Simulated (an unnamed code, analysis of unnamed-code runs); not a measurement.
**Charge state 0 of V_F (F centre) in LiF (Fm-3m)**

Aim: the structure, spin and electronic states of V_F (F centre) in LiF (Fm-3m) with charge 0. The model is a cell of 64 host atoms with 1 F taken out.

Main program and level: unnamed code; plane-wave PAW DFT, HSE06; relaxation and single points of a defect supercell.

## Step 1: Set-up

The cell holds 63 atoms: 32 Li and 31 F. Its edges and angles: a = 8.135 Å, b = 8.135 Å, c = 8.135 Å, α = 90.0°, β = 90.0°, γ = 90.0°. It derives from LiF (space group Fm-3m). Nearest the centre at fractional (0.250, 0.500, 0.500): Li12 at 2.03 Å, Li27 at 2.03 Å, Li28 at 2.03 Å, Li19 at 2.03 Å, Li25 at 2.03 Å, Li56 at 2.03 Å, F14 at 2.88 Å, F8 at 2.88 Å.

Structure file:

```xyz
63
Lattice="8.1350 0.0000 0.0000 0.0000 8.1350 0.0000 0.0000 0.0000 8.1350" Properties=species:S:1:pos:R:3 pbc="T T T"
Li    0.0000    0.0000    0.0000
Li    0.0000    2.0337    2.0337
Li    2.0337    0.0000    2.0337
Li    2.0337    2.0337    0.0000
F     0.0000    0.0000    2.0337
F     0.0000    2.0337    0.0000
F     2.0337    0.0000    0.0000
F     2.0337    2.0337    2.0337
Li    0.0000    0.0000    4.0675
Li    0.0000    2.0337    6.1012
Li    2.0337    0.0000    6.1012
Li    2.0337    2.0337    4.0675
F     0.0000    0.0000    6.1012
F     0.0000    2.0337    4.0675
F     2.0337    0.0000    4.0675
F     2.0337    2.0337    6.1012
Li    0.0000    4.0675    0.0000
Li    0.0000    6.1012    2.0337
Li    2.0337    4.0675    2.0337
Li    2.0337    6.1012    0.0000
F     0.0000    4.0675    2.0337
F     0.0000    6.1012    0.0000
F     2.0337    4.0675    0.0000
F     2.0337    6.1012    2.0337
Li    0.0000    4.0675    4.0675
Li    0.0000    6.1012    6.1012
Li    2.0337    4.0675    6.1012
Li    2.0337    6.1012    4.0675
F     0.0000    4.0675    6.1012
F     0.0000    6.1012    4.0675
F     2.0337    6.1012    6.1012
Li    4.0675    0.0000    0.0000
Li    4.0675    2.0337    2.0337
Li    6.1012    0.0000    2.0337
Li    6.1012    2.0337    0.0000
F     4.0675    0.0000    2.0337
F     4.0675    2.0337    0.0000
F     6.1012    0.0000    0.0000
F     6.1012    2.0337    2.0337
Li    4.0675    0.0000    4.0675
Li    4.0675    2.0337    6.1012
Li    6.1012    0.0000    6.1012
Li    6.1012    2.0337    4.0675
F     4.0675    0.0000    6.1012
F     4.0675    2.0337    4.0675
F     6.1012    0.0000    4.0675
F     6.1012    2.0337    6.1012
Li    4.0675    4.0675    0.0000
Li    4.0675    6.1012    2.0337
Li    6.1012    4.0675    2.0337
Li    6.1012    6.1012    0.0000
F     4.0675    4.0675    2.0337
F     4.0675    6.1012    0.0000
F     6.1012    4.0675    0.0000
F     6.1012    6.1012    2.0337
Li    4.0675    4.0675    4.0675
Li    4.0675    6.1012    6.1012
Li    6.1012    4.0675    6.1012
Li    6.1012    6.1012    4.0675
F     4.0675    4.0675    6.1012
F     4.0675    6.1012    4.0675
F     6.1012    4.0675    4.0675
F     6.1012    6.1012    6.1012
```

The host's dielectric constants go in as inputs: 2.05 for the electrons alone, 11.08 with the ions, from a response run on this crystal (DFPT, PBE) at that run's own cell.

The cell's shortest repeat is 8.1 Å.

Spin is on, and the cell's moment is fixed at 1 μB.

## Step 2: Relaxing the atoms, HSE06

Each atom starts 0.05 Å or so off its site in a random direction: a symmetric start keeps its symmetry, and would miss off-centre moves and Jahn–Teller distortions. Forces are taken at the zone centre alone. The electron count is odd, so at least one spin is unpaired; this run locks the moment at 1 μB.

q0_M1.relax_smeared/input.yaml reads:

```yaml
crystal:
  lattice:
    - [4.06748282, 0.0, 0.0]
    - [0.0, 4.06748282, 0.0]
    - [0.0, 0.0, 4.06748282]
  atoms:
    - { symbol: Li, position: [0.0, 0.0, 0.0] }
    - { symbol: Li, position: [0.0, 0.5, 0.5] }
    - { symbol: Li, position: [0.5, 0.0, 0.5] }
    - { symbol: Li, position: [0.5, 0.5, 0.0] }
    - { symbol: F, position: [0.0, 0.0, 0.5] }
    - { symbol: F, position: [0.0, 0.5, 0.0] }
    - { symbol: F, position: [0.5, 0.0, 0.0] }
    - { symbol: F, position: [0.5, 0.5, 0.5] }
  supercell: [2, 2, 2]
  defects: [{ vacancy: 30 }]
basis:
  ecutwfc: 420
  xc_grid: 2
hamiltonian:
  xc: hse06
kpoints:
  mp_grid: { grid: [1, 1, 1] }
magnetization:
  spin_polarized: true
  initial_magnetization: 1
  spin_locking: { lock_magnetization: hard }
scf:
  occupations: { method: fermi_dirac, width: 0.01 }
  max_iter: 100
output:
  forces: true
  charged_corrections: { epsilon: 2.05, static_epsilon: 11.08 }
relax:
  f_tol: 0.01
  max_steps: 80
  random_displacement: { amplitude: 0.05, seed: 7 }
checkpoint:
  write: "../q0_M1.relax_smeared.run"
  compress: false
  write_wavefunctions: true
  write_every: 100000
```

Command:

```sh
dft run input.yaml --threads 4 --pin off --max-ram 11304MiB --backend cpu --events-out ev --progress --plain --runs-dir out
```

Numbers of over 12 decimals in the logs are rounded to 6 here.

Log:

```text
[... repeated set-up lines and file paths are left out, and long positions are rounded to six places ...]
exact exchange: scf.exx.singularity resolves to wigner_seitz, which cuts the screened interaction at the faces of the exchange supercell's Wigner-Seitz cell, so that each pair interacts once, at the shortest of its separations (the periodic images that this [...]
Engine: dft, aarch64-unknown-linux-gnu
Pseudopotentials: kind: paw
Pseudopotential: Li, paw, valence charge 3, recommended cutoff 420 eV (normal), Li.paw
Pseudopotential: F, paw, valence charge 7, recommended cutoff 420 eV (normal), F.paw
Functional definition: HSE06
  parameter a = 0.25
  parameter omega = 0.11/bohr
  exchange = pbe_x - a*pbe_x_sr(omega) + a*exact_x_sr(omega)
  correlation = pbe_c
Crystal: 63 atoms, lattice volume = 538.353 Å³
Basis set: ecut = 420 eV, 10443 PW (Γ), exchange–correlation on 120×120×120 points (8 copies of the dense FFT grid, shifted against one another)
Bands: 220, of which v1, the nominal top of the filled ones, is band 157 counted from 1 (156 counted from 0)
Symmetry: 1 space group operations
k-points: 1
Non-local potential: Li, projectors of the file, l = 0: 3, l = 1: 2, l = 2: 1
Non-local potential: F, projectors of the file, l = 0: 2, l = 1: 2, l = 2: 1
PAW form: soft (Blöchl's): semilocal exchange-correlation on the pseudo side does not see the compensation charge
PAW frozen core: F, regenerated for the run's functional, and the local potential with it (the file was generated under x = pbe(κ = 0.804, μ = 0.219515), c = pbe(β = 0.066725))
PAW one-centre angular grid: Li, 110 points (default); XC on 96 Gauss nodes
PAW one-centre angular grid: F, 110 points (default); XC on 64 Gauss nodes
Initial density: superposition of atomic densities (chi_scale 0.1, normalization cell, long waves kept (reshape's long-wave potential 0.35 eV rms))
Starting moments: Σ|m| = 1 μB on 63 of 63 sites
Initial wavefunctions: pseudopotential atomic-orbital guess
Functional: x = pbe(κ = 0.804, μ = 0.219515), c = pbe(β = 0.066725), warm-up for x = pbe(κ = 0.804, μ = 0.219515) + 0.25 (exact − pbe) at short range (hse, ω = 0.207870 Å⁻¹), c = pbe(β = 0.066725); [...]
iter 1 solved again at ethr=3.52e-3 eV; its pass at ethr=1.00e-1 eV (dr2=1.10e1 eV) is discarded
SCF iter   1: F=—  HF=-31704.353994 eV  |F-HF|=—  |Δ(HF+E_count)|=         —  Δρ=3.06e-2 (↑2.86e-2 ↓3.06e-2)  dr2=1.12e1  dr2_m=9.48e-2  M=1.000 μB ∫|m|=1.023 μB  β_m=0.30  ethr=3.52e-3  ⟨swp⟩=6.0  Hψ=2328  notcnv=0
preconditioner: auto → none  [insulator: Δε(μ)=3.742 eV  Ē_g=18.901 eV  σ=0.010 eV  W_gap=1.00  n_scr=146 (ndim 8)  ℏωp=25.3 eV  f_vac=0.000  D(μ)=0.00/eV (n_scr^D=0)]
SCF iter   2: F=—  HF=-31703.689319 eV  |F-HF|=—  |Δ(HF+E_count)|=   6.65e-1  Δρ=2.01e-2 (↑1.82e-2 ↓2.01e-2)  dr2=4.11e0  dr2_m=5.02e-2  M=1.000 μB ∫|m|=1.019 μB  β_m=0.49  ethr=3.52e-3  ⟨swp⟩=9.0  Hψ=1021  notcnv=0
SCF iter   3: F=—  HF=-31704.299940 eV  |F-HF|=—  |Δ(HF+E_count)|=   6.11e-1  Δρ=6.75e-3 (↑6.57e-3 ↓6.75e-3)  dr2=4.48e-1  dr2_m=5.95e-3  M=1.000 μB ∫|m|=1.015 μB  β_m=0.50  ethr=1.31e-3  ⟨swp⟩=5.0  Hψ=1063  notcnv=0
iter 4 solved again at ethr=4.38e-6 eV; its pass at ethr=1.43e-4 eV (dr2=1.37e-2 eV) is discarded
SCF iter   4: F=—  HF=-31704.434939 eV  |F-HF|=—  |Δ(HF+E_count)|=   1.35e-1  Δρ=9.59e-4 (↑9.49e-4 ↓9.59e-4)  dr2=1.39e-2  dr2_m=2.17e-4  M=1.000 μB ∫|m|=1.014 μB  β_m=0.61  ethr=4.38e-6  ⟨swp⟩=6.5  Hψ=2227  notcnv=0  defer=3
SCF iter   5: F=—  HF=-31704.443215 eV  |F-HF|=—  |Δ(HF+E_count)|=   8.28e-3  Δρ=3.62e-4 (↑3.62e-4 ↓3.42e-4)  dr2=1.31e-3  dr2_m=1.39e-5  M=1.000 μB ∫|m|=1.014 μB  β_m=0.62  ethr=4.38e-6  ⟨swp⟩=4.5  Hψ=1219  notcnv=0  defer=2
SCF iter   6: F=—  HF=-31704.443838 eV  |F-HF|=—  |Δ(HF+E_count)|=   6.23e-4  Δρ=1.96e-4 (↑1.96e-4 ↓1.88e-4)  dr2=4.38e-4  dr2_m=9.80e-7  M=1.000 μB ∫|m|=1.014 μB  β_m=0.55  ethr=4.17e-7  ⟨swp⟩=5.5  Hψ=1181  notcnv=0  defer=2
SCF iter   7: F=—  HF=-31704.444780 eV  |F-HF|=—  |Δ(HF+E_count)|=   9.43e-4  Δρ=4.00e-5 (↑4.00e-5 ↓3.67e-5)  dr2=1.51e-5  dr2_m=2.35e-7  M=1.000 μB ∫|m|=1.014 μB  β_m=0.62  ethr=1.40e-7  ⟨swp⟩=3.5  Hψ=891  notcnv=0  defer=2
SCF iter   8: F=—  HF=-31704.444790 eV  |F-HF|=—  |Δ(HF+E_count)|=   1.01e-5  Δρ=8.06e-6 (↑8.06e-6 ↓7.57e-6)  dr2=7.44e-7  dr2_m=2.05e-8  M=1.000 μB ∫|m|=1.014 μB  β_m=0.63  ethr=4.82e-9  ⟨swp⟩=3.5  Hψ=942  notcnv=0  defer=1
SCF iter   9: F=—  HF=-31704.444791 eV  |F-HF|=—  |Δ(HF+E_count)|=   4.55e-7  Δρ=4.36e-6 (↑4.35e-6 ↓4.36e-6)  dr2=2.22e-7  dr2_m=3.83e-9  M=1.000 μB ∫|m|=1.014 μB  β_m=0.54  ethr=2.38e-10  ⟨swp⟩=4.5  Hψ=1031  notcnv=0  defer=1
SCF iter  10: F=-31704.444791 eV  HF=-31704.444791 eV  |F-HF|=1.14e-8  |Δ(HF+E_count)|=   2.39e-8  Δρ=9.72e-7 (↑8.65e-7 ↓9.72e-7)  dr2=3.59e-9  dr2_m=1.40e-9  M=1.000 μB ∫|m|=1.014 μB  ethr=7.08e-11  ⟨swp⟩=3.5  Hψ=860  notcnv=0  defer=2
SCF 1 converged in 10 iterations: F = -31704.444791 eV  dr2 = 3.59e-9
  greatest PAW one-centre occupation: 1.000 electrons in one spin orbital (limit 2), on the Li atom at site 55 (counted from 0), in its partial waves of l = 0
Initial density: handed on by an earlier stage of this run
Starting moments: Σ|m| = 1 μB on 63 of 63 sites; this step starts from the density that it was given
Initial wavefunctions: those handed on with the density
Functional: x = pbe(κ = 0.804, μ = 0.219515) + 0.25 (exact − pbe) at short range (hse, ω = 0.207870 Å⁻¹), c = pbe(β = 0.066725); HSE06 as pw.x's `hse` composes it (authors' and Libxc's form: `xc: wpbeh`)
Exchange kernel: α = 0.2500, screened, ω = 0.2079 Å⁻¹, Wigner–Seitz truncation, v(0) = 789.1638 eV·Å³, q-mesh 1×1×1, nearest image of the exchange supercell L = 8.13 Å, pair-density grid 40×40×40, without the augmentation charges, whose exchange is taken in [...]
Frozen-core exchange: fock
iter 1 solved again at ethr=7.33e-5 eV; its pass at ethr=1.00e-1 eV (dr2=2.29e-1 eV) is discarded
SCF iter   1: F=—  HF=-31702.737967 eV  |F-HF|=—  |Δ(HF+E_count)|=         —  Δρ=4.05e-3 (↑4.03e-3 ↓4.05e-3)  dr2=3.30e-1  dr2_m=6.53e-5  M=1.000 μB ∫|m|=1.023 μB  β_m=0.30  ethr=7.33e-5  ⟨swp⟩=5.0  Hψ=2176  notcnv=0
SCF iter   2: F=—  HF=-31702.737123 eV  |F-HF|=—  |Δ(HF+E_count)|=   8.44e-4  Δρ=2.76e-3 (↑2.76e-3 ↓2.76e-3)  dr2=1.18e-1  dr2_m=5.39e-5  M=1.000 μB ∫|m|=1.019 μB  β_m=0.46  ethr=7.33e-5  ⟨swp⟩=5.0  Hψ=896  notcnv=0
SCF iter   3: F=—  HF=-31702.714706 eV  |F-HF|=—  |Δ(HF+E_count)|=   2.24e-2  Δρ=1.82e-3 (↑1.81e-3 ↓1.82e-3)  dr2=2.50e-2  dr2_m=1.19e-5  M=1.000 μB ∫|m|=1.018 μB  β_m=0.55  ethr=3.76e-5  ⟨swp⟩=5.0  Hψ=1191  notcnv=0
[...]
SCF iter   2: F=—  HF=-31703.034892 eV  |F-HF|=—  |Δ(HF+E_count)|=   1.34e-2  Δρ=1.83e-4 (↑1.69e-4 ↓1.83e-4)  dr2=4.24e-4  dr2_m=5.94e-7  M=1.000 μB ∫|m|=1.018 μB  β_m=0.31  ethr=2.18e-7  ⟨swp⟩=5.0  Hψ=1155  notcnv=0  defer=4
SCF iter   3: F=—  HF=-31703.034982 eV  |F-HF|=—  |Δ(HF+E_count)|=   8.99e-5  Δρ=1.32e-4 (↑1.23e-4 ↓1.32e-4)  dr2=2.05e-4  dr2_m=3.11e-7  M=1.000 μB ∫|m|=1.018 μB  β_m=0.53  ethr=1.29e-7  ⟨swp⟩=4.5  Hψ=772  notcnv=0  defer=4
iter 4 solved again at ethr=1.93e-9 eV; its pass at ethr=6.54e-8 eV (dr2=6.04e-6 eV) is discarded
SCF iter   4: F=—  HF=-31703.034921 eV  |F-HF|=—  |Δ(HF+E_count)|=   6.08e-5  Δρ=2.24e-5 (↑2.09e-5 ↓2.24e-5)  dr2=6.05e-6  dr2_m=2.41e-8  M=1.000 μB ∫|m|=1.018 μB  β_m=0.62  ethr=1.93e-9  ⟨swp⟩=6.0  Hψ=1792  notcnv=0  defer=1
SCF iter   5: F=-31703.034920 eV  HF=-31703.034920 eV  |F-HF|=6.46e-8  |Δ(HF+E_count)|=   1.49e-6  Δρ=7.38e-6 (↑6.78e-6 ↓7.38e-6)  dr2=3.91e-7  dr2_m=3.38e-9  M=1.000 μB ∫|m|=1.018 μB  ethr=1.91e-9  ⟨swp⟩=4.0  Hψ=897  notcnv=0  defer=4
SCF 12 stopped early in 5 iterations: F = -31703.034920 eV  dr2 = 3.91e-7
  Residual-converged pass: ⟨swp⟩=3.0  Hψ=873  notcnv=0  max |occ|·‖R‖ = 4.9e-6 eV (tolerance 6.7e-6 eV)  dr2=3.88e-7  dr2_m=3.42e-9  dr2_onsite=1.81e-8  max |Δocc| = 0.0e0
hybrid outer 1: dexx = +1.479e-2 eV, tail = 2.59e-5 eV
SCF iter   1: F=—  HF=-31703.034359 eV  |F-HF|=—  |Δ(HF+E_count)|=         —  Δρ=8.43e-6 (↑8.43e-6 ↓8.32e-6)  dr2=1.97e-6  dr2_m=3.98e-10  M=1.000 μB ∫|m|=1.018 μB  β_m=0.30  ethr=4.13e-8  ⟨swp⟩=8.0  Hψ=1300  notcnv=0
SCF iter   2: F=—  HF=-31703.034359 eV  |F-HF|=—  |Δ(HF+E_count)|=   8.17e-8  Δρ=6.05e-6 (↑6.05e-6 ↓5.96e-6)  dr2=8.84e-7  dr2_m=2.64e-10  M=1.000 μB ∫|m|=1.018 μB  β_m=0.54  ethr=6.09e-10  ⟨swp⟩=4.0  Hψ=778  notcnv=0  defer=2
SCF iter   3: F=—  HF=-31703.034358 eV  |F-HF|=—  |Δ(HF+E_count)|=   2.88e-7  Δρ=1.82e-6 (↑1.81e-6 ↓1.82e-6)  dr2=1.09e-7  dr2_m=7.07e-11  M=1.000 μB ∫|m|=1.018 μB  β_m=0.52  ethr=2.82e-10  ⟨swp⟩=4.0  Hψ=949  notcnv=0  defer=4
SCF iter   4: F=-31703.034358 eV  HF=-31703.034358 eV  |F-HF|=2.97e-9  |Δ(HF+E_count)|=   5.65e-8  Δρ=6.36e-7 (↑6.31e-7 ↓6.36e-7)  dr2=5.48e-9  dr2_m=1.65e-11  M=1.000 μB ∫|m|=1.018 μB  ethr=3.35e-11  ⟨swp⟩=4.0  Hψ=829  notcnv=0  defer=4
SCF 13 converged in 4 iterations: F = -31703.034358 eV  dr2 = 5.48e-9
  Residual-converged pass: ⟨swp⟩=3.0  Hψ=929  notcnv=0  max |occ|·‖R‖ = 5.4e-7 eV (tolerance 7.2e-7 eV)  dr2=5.12e-9  dr2_m=1.70e-11  dr2_onsite=1.27e-10  max |Δocc| = 0.0e0
hybrid outer 2: dexx = +4.590e-7 eV, tail = 1.66e-8 eV, Δε = 1.18e-3 eV (about 3.11e-5 eV left of the loop's levels), ΔF = 2.39e-2 eV/Å (tail 2.70e-3)
SCF iter   1: F=—  HF=-31703.034358 eV  |F-HF|=—  |Δ(HF+E_count)|=         —  Δρ=8.38e-7 (↑8.34e-7 ↓8.38e-7)  dr2=8.62e-9  dr2_m=1.74e-11  M=1.000 μB ∫|m|=1.018 μB  β_m=0.30  ethr=2.65e-11  ⟨swp⟩=13.0  Hψ=1410  notcnv=0
SCF iter   2: F=-31703.034358 eV  HF=-31703.034358 eV  |F-HF|=1.27e-9  |Δ(HF+E_count)|=   2.27e-9  Δρ=5.54e-7 (↑5.54e-7 ↓5.54e-7)  dr2=2.72e-9  dr2_m=7.66e-12  M=1.000 μB ∫|m|=1.018 μB  ethr=3.71e-12 (applied; sched 2.75e-12)  ⟨swp⟩=2.5  Hψ=755  notcnv=0  defer=1
SCF 14 converged in 2 iterations: F = -31703.034358 eV  dr2 = 2.72e-9
  Residual-converged pass: ⟨swp⟩=2.0  Hψ=753  notcnv=0  max |occ|·‖R‖ = 2.0e-7 eV (tolerance 7.2e-7 eV)  dr2=2.66e-9  dr2_m=7.63e-12  dr2_onsite=1.23e-10  max |Δocc| = 0.0e0
hybrid outer 3: dexx = +1.596e-10 eV, tail = 5.71e-9 eV, Δε = 4.33e-5 eV (about 4.72e-5 eV left of the loop's levels), ΔF = 6.18e-4 eV/Å (tail 4.06e-4)
this state was not tested for a lower state beside it, because the functional holds exact exchange (a hybrid, or Hartree-Fock), whose exchange loop this test does not read (fock_operator); [...]
relax step   5: F+E_penalty+E_count = -31703.03435839 eV  Δ(F+E_penalty+E_count) = -5.516e-4 eV  max|allowed force component| = 2.532e-3 eV/Å  Δτ_max = 0.0036 Å  (11 SCF iters, accepted)
hybrid SCF converged: 3 outer / 11 inner (+0 warm-up), last move |dexx| = 1.60e-10 eV, tail = 5.71e-9 eV
Magnetization: 1.0000 μB (157.0000 up, 156.0000 down)
Absolute magnetization: 1.0181 μB (∫|ρ↑−ρ↓|, with the PAW one-centre terms)
Spin contamination: 0.0003 ħ² per cell (⟨S²⟩ above its minimum at these occupations)
Per-site moments (μB) at R_I (Å): [(5.370205047214508e-5, 0.836869), (0.000123106, 0.838004), (0.00028359, 0.832347), [... 60 left out ...]
Free energy (F): -31703.034358 eV
Harris-Foulkes:  -31703.034358 eV  (|F-HF|=1.27e-9)
Internal energy: -31703.034358 eV  (E = F + TS)
E sigma→0 (E₀):  -31703.034358 eV
Fermi energy:    7.118017 (↑ 8.107187, ↓ 3.614797) eV
--- Per-component energies (eV) ---
  E_band       = -4609.189151
  E_kinetic    = 7220.171075
  E_local      = -20909.291710  (includes V_loc(G=0)·N_el)
  E_nonlocal   = 1173.256835
  E_hartree    = 7431.014474
  E_xc         = -2292.699923
  E_vxc        = -2915.595655  (∫ρ·V_xc dr)
  E_exx        = -1200.123480  (= α·E_x^exact, valence–valence)
  E_paw        = -6267.348714  (= ΣΔE_a)
  E_vpaw       = -1639.581392  (= ΣTr[D̂ρ^β])
  E_aug_tail   = 0.068914  (compensation charges beyond the density's cutoff)
  E_ewald      = -16857.145693
  E_core_change = -0.936134  (= ΣΔE_core)
  E_smearing   = -0.000000  (= −TS)
  E_closure    = -0.000001  (closes the sum)
  Σ components = -31703.034358   (vs F -31703.034358, Δ=3.64e-12)
--- Forces (eV/Å), atoms counted from 1 ---
  atom   1  Li     0.00026186     0.00001084     0.00012406
  atom   2  Li     0.00085156     0.00082687     0.00118128
  [... 5 atoms left out ...]
  atom   8  F     -0.00007587    -0.00158840    -0.00149574
  [... 3 atoms left out ...]
  atom  12  Li     0.00014224     0.00225380     0.00024863
  [... 1 atom left out ...]
  atom  14  F     -0.00140228    -0.00158859    -0.00036538
  [... 4 atoms left out ...]
  atom  19  Li    -0.00008769    -0.00010868     0.00251659
  [... 4 atoms left out ...]
  atom  24  F     -0.00017571     0.00139745    -0.00136059
  atom  25  Li     0.00212102     0.00014716     0.00000396
  [... 1 atom left out ...]
  atom  27  Li     0.00005911     0.00009358    -0.00242125
  atom  28  Li    -0.00005287    -0.00211669    -0.00009700
  [... 2 atoms left out ...]
  atom  31  F      0.00009804     0.00126494     0.00154324
  [... 24 atoms left out ...]
  atom  56  Li    -0.00214623     0.00002560     0.00017224
  [... 7 atoms left out ...]
  max |Σ_I F_I| component: 4.74e-3 eV/Å
--- Band table (eV) ---
  k-point 0 ↑: bands = ["-44.1079", "-44.0794", "-44.0794", "-44.0727", [... 192 left out ...] "16.6435", "16.8990", "16.8991", "16.8992"]
  k-point 0 ↓: bands = ["-44.1053", "-44.0775", "-44.0774", "-44.0711", [... 192 left out ...] "16.6644", "16.8995", "16.8996", "16.8997"]
  guard bands above this table: 20 of the run's 220 bands. The solve was not asked for them (output.publish_guard_bands: true or output.eigenvalues: true publishes all)
--- Relaxed structure (5 steps of the walk, 5 accepted, 0 SCFs on fresh bases) ---
  F+E_penalty+E_count = -31703.03435839 eV   max|allowed force component| = 2.532e-3 eV/Å
  atoms:
    - { symbol: Li, position: [-9.172405275740156e-5, -0.000764, -0.000161] }
    - { symbol: Li, position: [0.000809, 0.249521, 0.250110] }
    [... 5 atoms left out ...]
    - { symbol: F, position: [0.250523, 0.247711, 0.248315] }
    [... 3 atoms left out ...]
    - { symbol: Li, position: [0.250516, 0.241509, 0.499826] }
    [... 1 atom left out ...]
    - { symbol: F, position: [-0.001014, 0.247717, 0.499856] }
    [... 4 atoms left out ...]
    - { symbol: Li, position: [0.250532, 0.499247, 0.242092] }
    [... 4 atoms left out ...]
    - { symbol: F, position: [0.250529, 0.750776, 0.248310] }
    - { symbol: Li, position: [-0.007210, 0.499226, 0.499853] }
    [... 1 atom left out ...]
    - { symbol: Li, position: [0.250518, 0.499222, 0.757599] }
    - { symbol: Li, position: [0.250528, 0.756975, 0.499864] }
    [... 2 atoms left out ...]
    - { symbol: F, position: [0.250518, 0.750783, 0.751382] }
    [... 24 atoms left out ...]
    - { symbol: Li, position: [0.508252, 0.499237, 0.499836] }
    [... 7 atoms left out ...]
```

Elapsed: 6.1 min, on 4 threads of Arm Neoverse V1, shared host; peak memory 1.5 GiB; 24 min of CPU time.

Step by step:

| step | energy less that of the first step (eV) | largest force component (eV/Å) |
| --- | --- | --- |
| 1 | 0.0000 | 0.3820 |
| 2 | -0.1974 | 0.2036 |
| 3 | -0.3276 | 0.0182 |
| 4 | -0.3276 | 0.0182 |
| 5 | -0.3281 | 0.0025 |

The atoms that moved most (Å, from the sites as typed, ahead of the random displacement, the mean shift of all atoms taken out):

| atom | dx | dy | dz | length |
| --- | --- | --- | --- | --- |
| Li19 | 0.000 | 0.000 | -0.063 | 0.063 |
| Li27 | 0.000 | 0.000 | 0.063 | 0.063 |
| Li12 | 0.000 | -0.063 | 0.000 | 0.063 |
| Li28 | 0.000 | 0.063 | 0.000 | 0.063 |
| Li25 | -0.063 | 0.000 | 0.000 | 0.063 |
| Li56 | 0.063 | 0.000 | 0.000 | 0.063 |
| F29 | -0.012 | 0.000 | 0.013 | 0.018 |
| F21 | -0.012 | 0.000 | -0.013 | 0.018 |

The largest force component ends at 0.0025 eV/Å, within the tolerance of 0.01 eV/Å. The energy fell by 0.33 eV, counted from the randomly displaced start.

The atoms nearest to the centre after the run:

| atom | distance (Å) |
| --- | --- |
| Li28 | 2.090 |
| Li25 | 2.092 |
| Li27 | 2.096 |
| Li19 | 2.098 |
| Li56 | 2.101 |
| Li12 | 2.103 |
| F30 | 2.886 |
| F31 | 2.889 |
| F29 | 2.890 |
| F24 | 2.890 |
| F21 | 2.892 |
| F61 | 2.892 |
| F14 | 2.895 |
| F60 | 2.896 |
| F16 | 2.897 |
| F52 | 2.898 |

[end of part 1 of 2]

[Logs are printed without paths, hosts, clocks, repeated set-up lines and the standing remarks that a program may print on its own settings, such as how far it seeks lower states.]

[Hosts, paths, dates, database ids (printed as entryN), source tags and the programs' standing remarks are cut or masked in the printed files.]

[A defect's name tells the site on which it was built; relaxed atoms can leave that site.]

[For some hosts the program warned that the k-mesh of the response run may be too coarse for force constants and the static dielectric constant; such warnings are not shown here.]
